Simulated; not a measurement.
# Charge state 0 of S_i (6-fold void) in MgSc2S4 (Fd-3m)

Wanted: the geometry of S_i (6-fold void) at charge 0 in MgSc2S4 (Fd-3m), and the states that it brings. We take a cell of 56 host atoms with 1 S put in.

Program: an electronic-structure code. Level of theory: plane-wave PAW DFT, PBEsol and LDA; relaxation and single points of a defect supercell. Results are calculated unless marked as measured.

Most raw output is cut from this account.

## 1. Starting point

The cell holds 57 atoms: 8 Mg, 16 Sc and 33 S. Cell: a = 10.581 Å, b = 10.581 Å, c = 10.581 Å, α = 90.0°, β = 90.0°, γ = 90.0°. It derives from MgSc2S4 (space group Fd-3m). Nearest the centre at fractional (0.250, 0.250, 0.008): S57 at 0.00 Å, S49 at 2.30 Å, S29 at 2.30 Å, S25 at 2.30 Å, S53 at 2.30 Å, Sc21 at 2.34 Å, Sc17 at 2.34 Å, Mg5 at 2.56 Å.

Known beforehand: the electronic dielectric constant, 6.61, and the static one, 15.67, from a response run on this crystal (DFPT, PBEsol) at that run's own cell.

The cell's shortest repeat is 10.6 Å.

## 2. Relaxation, PBEsol

Random displacements of about 0.05 Å break the site symmetry at the start, so that the relaxation can reach a distorted minimum if there is one. Forces are taken at one point at (¼, ¼, ¼).

Contents of q0.relax/input.yaml:

```yaml
crystal:
  lattice:
    - [10.58071308, 0.0, 0.0]
    - [0.0, 10.58071308, 0.0]
    - [0.0, 0.0, 10.58071308]
  atoms:
    - { symbol: Mg, position: [0.0, 0.0, 0.0] }
    - { symbol: Mg, position: [0.0, 0.5, 0.5] }
    - { symbol: Mg, position: [0.5, 0.0, 0.5] }
    - { symbol: Mg, position: [0.5, 0.5, 0.0] }
    - { symbol: Mg, position: [0.25, 0.25, 0.25] }
    - { symbol: Mg, position: [0.25, 0.75, 0.75] }
    - { symbol: Mg, position: [0.75, 0.25, 0.75] }
    - { symbol: Mg, position: [0.75, 0.75, 0.25] }
[... 44 atom lines left out ...]
    - { symbol: S, position: [0.11691722, 0.38308278, 0.11691722] }
    - { symbol: S, position: [0.11691722, 0.88308278, 0.61691722] }
    - { symbol: S, position: [0.61691722, 0.38308278, 0.61691722] }
    - { symbol: S, position: [0.61691722, 0.88308278, 0.11691722] }
  supercell: [1, 1, 1]
  defects: [{ interstitial: { symbol: S, position: [0.25, 0.25, 0.007651] } }]
basis:
  ecutwfc: 420
  xc_grid: 2
hamiltonian:
  xc: pbesol
kpoints:
  mp_grid: { grid: [1, 1, 1], shift: [0.25, 0.25, 0.25] }
scf:
  occupations: { method: fixed }
  max_iter: 100
output:
  forces: true
  charged_corrections: { epsilon: 6.61, static_epsilon: 15.67 }
relax:
  f_tol: 0.02
  max_steps: 80
  random_displacement: { amplitude: 0.05, seed: 3833 }
checkpoint:
  write: "../q0.relax.run"
  compress: false
  write_wavefunctions: true
  write_every: 100000
```

Run with:

```console
$ dft run input.yaml --threads 4 --pin off --max-ram 14131MiB --backend cpu --events-out ev --progress --plain --runs-dir out
```

The job ended after 2.2 min (4 threads of Arm Neoverse V2, shared host; peak memory 2 GiB; 8.4 min of CPU time).

Step by step:

```csv
step,energy less that of the first step (eV),largest force component (eV/Å)
1,0.0000,2.4878
2,-2.0631,1.6799
3,-2.9305,1.8983
4,-3.6024,1.5713
5,-4.0530,0.9235
6,-4.4582,0.6073
7,-4.7488,0.5182
8,-4.9947,0.5326
9,-5.1923,0.3341
10,-5.3114,0.1598
11,-5.3306,0.0578
12,-5.3322,0.0391
13,-5.3327,0.0070
```

The atoms that moved most (Å, from the sites as typed, ahead of the random displacement, the mean shift of all atoms taken out):

```csv
atom,dx,dy,dz,length
S57,1.192,0.749,-0.425,1.471
S29,-0.045,1.019,-0.441,1.111
Sc17,-0.055,-0.257,0.025,0.264
Sc13,-0.055,-0.021,-0.210,0.218
Mg4,0.095,0.084,0.131,0.182
S42,0.006,-0.171,0.040,0.176
Sc21,0.145,0.019,0.068,0.162
S25,-0.031,-0.122,0.082,0.151
```

The largest force component ends at 0.0070 eV/Å, within the tolerance of 0.02 eV/Å. The energy fell by 5.33 eV, counted from the randomly displaced start.

Neighbours of S57 at the end:

```csv
atom,distance (Å)
S29,2.130
Sc17,2.517
Mg4,2.557
Sc21,2.607
S25,2.828
S53,3.244
Mg5,3.301
S49,3.352
S47,3.401
```

## 3. Single point on the relaxed structure

The relaxed structure is kept and the sampling changed to a 2×2×2 shifted mesh. This run also reports how far each state near the gap is spread.

The sampling is now a 2×2×2 shifted mesh.

Contents of q0.point/input.yaml:

```yaml
crystal:
  checkpoint: "../q0.relax.run"
  host: checkpoint
basis:
  ecutwfc: 420
  xc_grid: 2
hamiltonian:
  xc: pbesol
kpoints:
  mp_grid: { grid: [2, 2, 2], shift: [0.5, 0.5, 0.5] }
scf:
  occupations: { method: fermi_dirac, width: 0.01 }
  max_iter: 100
output:
  forces: true
  eigenvalues: true
  charged_corrections:
    epsilon: 6.61
    static_epsilon: 15.67
    defect_position: [0.25, 0.25, 0.007651]
  eigenstates: { localisation: true }
  populations: true
  band_densities: [{ bands: [v1, v1] }, { bands: [c1, c1] }]
  write_density: true
  write_potential: true
  volumetric_format: npy
checkpoint:
  read: "../q0.relax.run"
  write: "../q0.point.run"
  compress: false
  write_wavefunctions: false
  write_every: 100000
```

Wall time 75 s (4 threads); peak memory 5.6 GiB.

Under PBEsol at a 2×2×2 shifted mesh the largest force component on this structure is 0.10 eV/Å.

States next to the filling edge at the first k-point, on the run's own zero (eigenstates.tsv). The participation number counts the atoms that a state is spread over, of 57; bands count from 0.

```csv
spin,band,energy (eV),occupation,participation,largest share on,share
both,221,5.613,2.00,34.2,S32,0.05
both,222,5.673,2.00,34.2,S43,0.07
both,223,5.721,2.00,23.4,S29,0.11
both,224,5.943,2.00,37.0,S44,0.04
both,225,5.975,2.00,32.8,S43,0.06
both,226,6.118,2.00,10.6,S29,0.20
both,227,7.943,0.00,38.0,Sc11,0.04
both,228,8.124,0.00,29.4,Sc16,0.06
both,229,8.148,0.00,23.9,Sc22,0.10
both,230,8.252,0.00,28.5,Sc21,0.08
both,231,8.279,0.00,30.4,Sc17,0.06
```

Under PBEsol at the first k-point of a 2×2×2 shifted mesh, the highest filled state is spread over 11 of 57 atoms, and the lowest empty one, 1.83 eV above it, is spread over 38 of 57 atoms.

Löwdin populations of the atoms near the centre, and their excess over far atoms of the same element, which can also hold differences between inequivalent host sites (the log counts sites from 0):

```csv
atom,distance from the centre (Å),electrons,excess
S57,1.48,6.301,-0.396
Sc21,2.23,10.211,0.025
S49,2.32,6.709,0.011
S25,2.40,6.661,-0.036
S53,2.42,6.677,-0.020
Sc17,2.45,10.205,0.019
Mg5,2.53,8.558,-0.001
S29,3.21,6.301,-0.396
```

Smooth density of the highest filled band in the ab plane at fractional z = 0.008, through the centre, with atoms of Mg and S within 0.45 Å of it.

Values in units of 1e-2 Å⁻³, 13 rows by 16 columns, each cell a mean:
```
0.0 0.0 0.0 0.0 0.0 0.0 0.0 0.0 0.0 0.0 0.0 0.0 0.0 0.0 0.0 0.0
0.0 0.0 0.0 0.0 0.0 0.0 0.0 0.0 0.0 0.0 0.0 0.0 0.0 0.0 0.0 0.0
0.0 0.0 0.0 0.0 0.0 0.0 0.1 0.0 0.0 0.0 0.0 0.0 0.0 0.0 0.0 0.0
0.2 0.1 0.0 0.0 0.0 0.0 0.0 0.0 0.0 0.0 0.0 0.0 0.1 0.1 0.0 0.0
0.4 0.2 0.2 0.2 0.0 0.0 0.1 0.0 0.0 0.0 0.0 0.0 0.1 0.2 0.1 0.1
0.1 0.0 0.2 0.1 0.0 0.0 0.0 0.0 0.0 0.0 0.0 0.0 0.0 0.1 0.0 0.0
0.0 0.0 0.1 0.0 0.0 0.0 0.0 0.0 0.0 0.0 0.0 0.0 0.0 0.0 0.0 0.0
0.0 0.6 0.6 0.2 1.5 2.0 0.3 0.5 0.1 0.0 0.1 0.0 0.0 0.0 0.1 0.0
0.1 0.6 0.4 0.9 7.3 9.0 3.1 3.5 0.5 0.1 0.1 0.1 0.0 0.1 0.1 0.0
0.0 0.1 0.1 0.5 2.9 2.3 3.1 2.7 0.4 0.0 0.1 0.0 0.0 0.0 0.0 0.0
0.0 0.0 0.1 0.0 0.2 0.1 0.3 0.3 0.0 0.1 0.1 0.0 0.0 0.0 0.0 0.0
0.0 0.0 0.1 0.0 0.0 0.0 0.1 0.0 0.1 0.1 0.0 0.0 0.0 0.0 0.0 0.0
0.0 0.0 0.0 0.0 0.0 0.0 0.0 0.0 0.0 0.0 0.1 0.0 0.0 0.0 0.0 0.0
```
Columns run along a (10.6 Å), rows up along b (10.6 Å). Atoms in or near the plane, at fractional coordinates: Mg at (0.00, 0.00), Mg at (0.51, 0.51), S at (0.36, 0.32).

Smooth density of the lowest empty band in the ab plane at fractional z = 0.008, through the centre, with atoms of Mg and S within 0.45 Å of it.

Ten steps, logarithmic in the rise over the least value, from '0' (0.03 × 1e-3 Å⁻³) to '9' (5.78 × 1e-3 Å⁻³), each cell a mean:
```
777751356557999998633543036777
788741356656899988635653036777
777631467764677766456654114677
544312457887544444677653102344
000123456787754455676543210000
223444444566654445555433333221
345555444444332223333333455433
124676643211223322112235565421
554467753124666665420245664234
887457764246787777641246654577
998536664257887767752145545788
998525665346777876752145545789
998626775324666777752145545789
888537776423567777751256644788
666457876445666677640256763566
333567654578754444311356776433
345666433688631111223345666654
444554323577654334454444455544
222333223567665556666544333322
221012234677764445787654310012
655301346777532334578764203556
777521356764567787557764125777
777640356656899999735654136777
877741355557999998733553036777
```
Columns run along a (10.6 Å), rows up along b (10.6 Å). Atoms in or near the plane, at fractional coordinates: Mg at (0.00, 0.00), Mg at (0.51, 0.51), S at (0.36, 0.32).

Valence density in the ab plane at fractional z = 0.008, through the centre, with atoms of Mg and S within 0.45 Å of it. It is the smooth field of the valence electrons, not physical close to the nuclei.

Ten steps, logarithmic in the rise over the least value, from '0' (0 e/Å³) to '9' (22 e/Å³), each cell a mean:
```
861000000000000000000000000037
310000000011100001111000000002
000000000011110011221000000000
000000000011110011111000000000
000000000001100000110000000000
000000000000000000000000000000
000000000000000000000000000000
001110000000000000000000011100
011211000001000000000000112110
011111000000000100000000112110
000110000000015751000000011100
000000000000028983000000000000
000000000000016761000000000000
001111000111111110000000011100
011111001233221000000000011110
001111012333321000000000011110
000000012333321000000000000000
000000001233210000000000000000
000000000111100000000000000000
000000000011100000110000000000
000000000011110001111000001000
000000000111110001111000000000
530000000011100000110000000014
972000000000000000000000000048
```
Columns run along a (10.6 Å), rows up along b (10.6 Å). Atoms in or near the plane, at fractional coordinates: Mg at (0.00, 0.00), Mg at (0.51, 0.51), S at (0.36, 0.32).

## 4. Single point on the relaxed structure, LDA

LDA on the same structure is run to see how far the result rests on the functional, though not on the errors that semilocal functionals share; the sampling changes too, to one point at (¼, ¼, ¼), so differences hold both changes. This run also reports how far each state near the gap is spread.

The sampling is now one point at (¼, ¼, ¼).

q0.lda/input.yaml, as its differences from q0.point/input.yaml of step 3:

```diff
@@ -7,5 +7,5 @@
 hamiltonian:
-  xc: pbesol
+  xc: lda
 kpoints:
-  mp_grid: { grid: [2, 2, 2], shift: [0.5, 0.5, 0.5] }
+  mp_grid: { grid: [1, 1, 1], shift: [0.25, 0.25, 0.25] }
 scf:
@@ -27,4 +27,3 @@
 checkpoint:
-  read: "../q0.relax.run"
-  write: "../q0.point.run"
+  write: "../q0.lda.run"
   compress: false
```

Elapsed: 22 s, on 4 threads; peak memory 1.9 GiB.

Under LDA at one point at (¼, ¼, ¼) the largest force component on this structure is 0.08 eV/Å.

Under LDA at one point at (¼, ¼, ¼), the highest filled state is spread over 11 of 57 atoms, and the lowest empty one, 1.75 eV above it, is spread over 38 of 57 atoms.

Smooth density of the highest filled band in the ab plane at fractional z = 0.008, through the centre, with atoms of Mg and S within 0.45 Å of it.

Ten even steps from '0' (0.00 Å⁻³) to '9' (0.13 Å⁻³), each cell a mean:
```
000000000000000000000000000000
000000000000000000000000000000
000000000000000000000000000000
000000000000000000000000000000
000000000000000000000000000000
000000000000000000000000000000
000000000000000000000000000000
000000000000000000000000000000
000000000000000000000000000000
000000000000000000000000000000
000000000000000000000000000000
000000000000000000000000000000
000000000000000000000000000000
000000000000000000000000000000
000000002420010000000000000000
000000025961331000000000000000
000000025941552000000000000000
000000012310321000000000000000
000000000000000000000000000000
000000000000000000000000000000
000000000000000000000000000000
000000000000000000000000000000
000000000000000000000000000000
000000000000000000000000000000
```
Columns run along a (10.6 Å), rows up along b (10.6 Å). Atoms in or near the plane, at fractional coordinates: Mg at (0.00, 0.00), Mg at (0.51, 0.51), S at (0.36, 0.32).

From the caveats of place-levels on the PBEsol run of this state at a 2×2×2 shifted mesh, each cut to its opening words:

- charge 0: its displacements don't fall off away from the defect: farther atoms stand 0.035 Å off the host's places

## 5. Results

```yaml
charge: 0
total_moment: none, the run has no spin polarisation
energy_gained_in_the_first_finished_relaxation_of_this_state_as_set_up: 5.33 eV, from the start as set up
largest_displacement_from_the_places_given_at_the_start_pbesol: 1.47 Å
neighbours_of_s57_pbesol: S 2.13, Sc 2.52, Mg 2.56, Sc 2.61, S 2.83, S 3.24, Mg 3.30 Å
highest_filled_state_at_the_first_k_point_pbesol_2x2x2_shifted_mesh: spread over 11 of 57 atoms
lowest_empty_state_at_the_first_k_point_pbesol_2x2x2_shifted_mesh: 1.83 eV above it, spread over 38 of 57 atoms
highest_filled_state_at_the_first_k_point_lda_one_point_at: spread over 11 of 57 atoms
lowest_empty_state_at_the_first_k_point_lda_one_point_at: 1.75 eV above it, spread over 38 of 57 atoms
```

What this shows: At charge 0 the cell relaxes by 5.33 eV from its start (a figure that depends in part on that start) in its first finished relaxation; after the last one (PBEsol) atoms stand up to 1.47 Å from the places given at the start; at the first k-point (PBEsol, 2×2×2 shifted mesh) the highest filled state is spread over 11 of 57 atoms and the lowest empty one lies 1.83 eV above it. place-levels (PBEsol) holds charge 0 at 0 μB, and puts (+1/0) at 0.03 eV and (0/−1) at 1.48 eV (with band filling) above the valence top, with a gap of 1.46 eV. The energy fell by 5.333 eV from the randomly displaced start; against the sites as typed, S57 ends farthest off, by 1.47 Å, once the mean shift is taken out. S57 ends 1.48 Å from where it was put, so the defect's name tells the start alone. Limits (PBEsol results): PBEsol makes the gap too small and tends to spread out bound carriers.

[Logs are printed without paths, hosts, clocks, repeated set-up lines and the standing remarks that a program may print on its own settings, such as how far it seeks lower states.]

[Hosts, paths, dates, database ids (printed as entryN), source tags and the programs' standing remarks are cut or masked in the printed files.]

[A defect's name tells the site on which it was built; relaxed atoms can leave that site.]

[For some hosts the program warned that the k-mesh of the response run may be too coarse for force constants and the static dielectric constant; such warnings are not shown here.]
